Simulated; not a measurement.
# Pulling apart: apex to apex contact, between Pt (111) faces with pyramids

Aim: conductance and force as the electrodes are drawn apart.

The experiment to be reproduced. Histograms of clean platinum break junctions at 4.2 K peak at 1.4 to 1.8 G0 for contacts of one atom (Smit et al., Nature (2002), arXiv:cond-mat/0208407).

Method: DFT PBE, plane waves, PAW; relaxation of a junction, electrodes held but for their tips, in the first sound run; inputs show where later runs differ.

**1. The structure**

The cell holds 62 atoms: 62 Pt. Cell: a = 8.422 Å, b = 8.422 Å, c = 22.834 Å, α = 90.0°, β = 90.0°, γ = 60.0°. Electrodes: Pt (111) 3x3 face with a four-atom pyramid; the apex atoms were set 2.526 Å apart. Regions: lower lead, 31 atoms (31 Pt); upper lead, 31 atoms (31 Pt). The structure is stacked along c, and the current runs across the ab planes.

**2. Relaxing the junction, displacement 0 Å**

The electrodes' tips relax, while 54 atoms stay at the lead's spacing, so that the ends still repeat as a lead.

File input.yaml:

```yaml
crystal:
  lattice:
    - [8.4216417639, 0.0, 0.0]
    - [4.210820882, 7.2933557091, 0.0]
    - [0.0, 0.0, 22.8343263677]
  atoms:
    - { symbol: Pt, position: [0.722222222, 0.722222222, 0.0] }
    - { symbol: Pt, position: [0.722222222, 0.055555556, 0.0] }
    - { symbol: Pt, position: [0.722222222, 0.388888889, 0.0] }
    - { symbol: Pt, position: [0.055555556, 0.722222222, 0.0] }
    - { symbol: Pt, position: [0.055555556, 0.055555556, 0.0] }
    - { symbol: Pt, position: [0.055555556, 0.388888889, 0.0] }
    - { symbol: Pt, position: [0.388888889, 0.722222222, 0.0] }
    - { symbol: Pt, position: [0.388888889, 0.055555556, 0.0] }
    - { symbol: Pt, position: [0.388888889, 0.388888889, 0.0] }
    - { symbol: Pt, position: [0.833333333, 0.833333333, 0.100378725] }
    - { symbol: Pt, position: [0.833333333, 0.166666667, 0.100378725] }
    - { symbol: Pt, position: [0.833333333, 0.5, 0.100378725] }
    - { symbol: Pt, position: [0.166666667, 0.833333333, 0.100378725] }
    - { symbol: Pt, position: [0.166666667, 0.166666667, 0.100378725] }
    - { symbol: Pt, position: [0.166666667, 0.5, 0.100378725] }
    - { symbol: Pt, position: [0.5, 0.833333333, 0.100378725] }
    - { symbol: Pt, position: [0.5, 0.166666667, 0.100378725] }
    - { symbol: Pt, position: [0.5, 0.5, 0.100378725] }
    - { symbol: Pt, position: [0.944444444, 0.944444444, 0.20075745] }
    - { symbol: Pt, position: [0.944444444, 0.277777778, 0.20075745] }
    - { symbol: Pt, position: [0.944444444, 0.611111111, 0.20075745] }
    - { symbol: Pt, position: [0.277777778, 0.944444444, 0.20075745] }
    - { symbol: Pt, position: [0.277777778, 0.277777778, 0.20075745] }
    - { symbol: Pt, position: [0.277777778, 0.611111111, 0.20075745] }
    - { symbol: Pt, position: [0.611111111, 0.944444444, 0.20075745] }
    - { symbol: Pt, position: [0.611111111, 0.277777778, 0.20075745] }
    - { symbol: Pt, position: [0.611111111, 0.611111111, 0.20075745] }
    - { symbol: Pt, position: [0.388888889, 0.388888889, 0.301136175] }
    - { symbol: Pt, position: [0.722222222, 0.388888889, 0.301136175] }
    - { symbol: Pt, position: [0.388888889, 0.722222222, 0.301136175] }
    - { symbol: Pt, position: [0.5, 0.5, 0.39448839] }
    - { symbol: Pt, position: [0.5, 0.5, 0.505132885] }
    - { symbol: Pt, position: [0.611111111, 0.611111111, 0.5984851] }
    - { symbol: Pt, position: [0.277777778, 0.611111111, 0.5984851] }
    - { symbol: Pt, position: [0.611111111, 0.277777778, 0.5984851] }
    - { symbol: Pt, position: [0.388888889, 0.388888889, 0.698863825] }
    - { symbol: Pt, position: [0.388888889, 0.722222222, 0.698863825] }
    - { symbol: Pt, position: [0.388888889, 0.055555556, 0.698863825] }
    - { symbol: Pt, position: [0.722222222, 0.388888889, 0.698863825] }
    - { symbol: Pt, position: [0.722222222, 0.722222222, 0.698863825] }
    - { symbol: Pt, position: [0.722222222, 0.055555556, 0.698863825] }
    - { symbol: Pt, position: [0.055555556, 0.388888889, 0.698863825] }
    - { symbol: Pt, position: [0.055555556, 0.722222222, 0.698863825] }
    - { symbol: Pt, position: [0.055555556, 0.055555556, 0.698863825] }
    - { symbol: Pt, position: [0.5, 0.5, 0.79924255] }
    - { symbol: Pt, position: [0.5, 0.833333333, 0.79924255] }
    - { symbol: Pt, position: [0.5, 0.166666667, 0.79924255] }
    - { symbol: Pt, position: [0.833333333, 0.5, 0.79924255] }
    - { symbol: Pt, position: [0.833333333, 0.833333333, 0.79924255] }
    - { symbol: Pt, position: [0.833333333, 0.166666667, 0.79924255] }
    - { symbol: Pt, position: [0.166666667, 0.5, 0.79924255] }
    - { symbol: Pt, position: [0.166666667, 0.833333333, 0.79924255] }
    - { symbol: Pt, position: [0.166666667, 0.166666667, 0.79924255] }
    - { symbol: Pt, position: [0.611111111, 0.611111111, 0.899621275] }
    - { symbol: Pt, position: [0.611111111, 0.944444444, 0.899621275] }
    - { symbol: Pt, position: [0.611111111, 0.277777778, 0.899621275] }
    - { symbol: Pt, position: [0.944444444, 0.611111111, 0.899621275] }
    - { symbol: Pt, position: [0.944444444, 0.944444444, 0.899621275] }
    - { symbol: Pt, position: [0.944444444, 0.277777778, 0.899621275] }
    - { symbol: Pt, position: [0.277777778, 0.611111111, 0.899621275] }
    - { symbol: Pt, position: [0.277777778, 0.944444444, 0.899621275] }
    - { symbol: Pt, position: [0.277777778, 0.277777778, 0.899621275] }
kpoints:
  mp_grid: { grid: [2, 2, 1] }
scf:
  occupations: { method: fermi_dirac, width: 0.1 }
hamiltonian:
  xc: pbe
relax:
  constraints:
    - { sites: [0, 1, 2, 3, 4, 5, 6, 7, 8, 9, 10, 11, 12, 13, 14, 15, 16, 17, 18, 19, 20, 21, 22, 23, 24, 25, 26, 35, 36, 37, 38, 39, 40, 41, 42, 43, 44, 45, 46, 47, 48, 49, 50, 51, 52, 53, 54, 55, 56, 57, 58, 59, 60, 61] }
  f_tol: 0.05
  max_steps: 45
```

Command:

```sh
dft run input.yaml --threads 16 --pin off --max-ram 61440MiB --backend cuda --events-out ev --progress --plain --runs-dir out --max-vram 78GiB
```

Planned after this: transmission, displacement 0 Å; relaxing the junction, displacement 0.3 Å; transmission between the leads, displacement 0.3 Å; relaxation of the scattering region, displacement 0.6 Å; the open system, displacement 0.6 Å; relaxation of the scattering region, displacement 0.9 Å; transmission between the leads, displacement 0.9 Å; relaxing the junction, displacement 1.2 Å; the open system, displacement 1.2 Å; relaxation of the scattering region, displacement 1.5 Å; transmission, displacement 1.5 Å; relaxing the junction, displacement 1.9 Å; the open system, displacement 1.9 Å; relaxing the junction, displacement 2.4 Å; side by side; transmission, box 25.2 Å, displacement 2.4 Å; comparing the runs.

Q: Predict the conductance at 0 Å, conductance at 0.3 Å and conductance at 2.4 Å.

The computed conductance ahead of the peak force of 1.5 G₀ stands against 1.4 to 1.8 G₀ measured, within the range given. One ideal geometry is set against a histogram over many junctions. Along the trace the conductance goes from 1.52 G₀ to 0.0258 G₀, with a maximum of 1.85 G₀ on the way. The mean force, from the relaxations' energies at zero smearing, peaks at 3.29 nN between 0 and 0.3 Å and falls to 0.03 nN by the last step, so the contact gives way after its peak and the current then tunnels.

* conductance at 0 Å: 1.52 G₀
* conductance at 0.3 Å: 1.85 G₀
* conductance at 0.6 Å: 1.59 G₀
* conductance at 0.9 Å: 0.719 G₀
* conductance at 1.2 Å: 0.350 G₀
* conductance at 1.5 Å: 0.191 G₀
* conductance at 1.9 Å: 0.0794 G₀
* conductance at 2.4 Å: 0.0258 G₀
* largest mean force between two steps, from the relaxed energies: 3.29 nN

Over the last step the conductance falls by a factor 3.1 while the apex atoms part by 0.51 Å, or 2.2 per Å; vacuum tunnelling through a barrier of 4 to 5 eV gives about 2 per Å. From the first step to the last, the distance that grows most is that between the two tip atoms, from 2.60 to 5.58 Å. The largest force falls in the first interval, so the trace may begin past the contact's plateau. Only 8 atoms are free, and every relaxation keeps 12 symmetry operations or more, which bars some slips and sideways moves. On the relaxations' thin mesh such forces are good to some tenths of a nN. Each step is relaxed from the one before without thermal motion; a real trace also samples thermal rearrangements. Transport is coherent and elastic here: the atoms are frozen, so scattering by vibrations plays no part. The free region is short: held atoms still bear up to 1.2 eV/Å after a relaxation. Spin-orbit coupling is left out, which matters for the bands of heavy atoms. In 8 runs the program finds the step of the lead's Hamiltonian too large, so longer leads may change the transmission. One term of the program's error estimate for a conductance, of a junction or of the perfect wire, reaches 538 % in this session. A junction with open d shells ran without spin, and none was tried there; atoms at the junction may want a moment.

Wall times in the study that this comes from, which may hold more runs than are used here (PBE, Pt, 62 atoms, cutoff 420 eV), all on 1 × NVIDIA GB200 (shared by up to 2 runs) with 16 threads of Arm Neoverse V2, shared host:

| run | k-mesh | runs | wall time |
| --- | --- | --- | --- |
| relaxation of atoms | 2×2×1 | 8 | 2.8 to 5.2 s each |
| SCF and transmission | 4×4×1 | 8 | 92 s to 5.9 min each |

[Logs are printed without paths, hosts, clocks, repeated set-up lines and the standing remarks that a program may print on its own settings, such as how far it seeks lower states.]

[Hosts, paths, dates, database ids (printed as entryN), source tags and the programs' standing remarks are cut or masked in the printed files.]
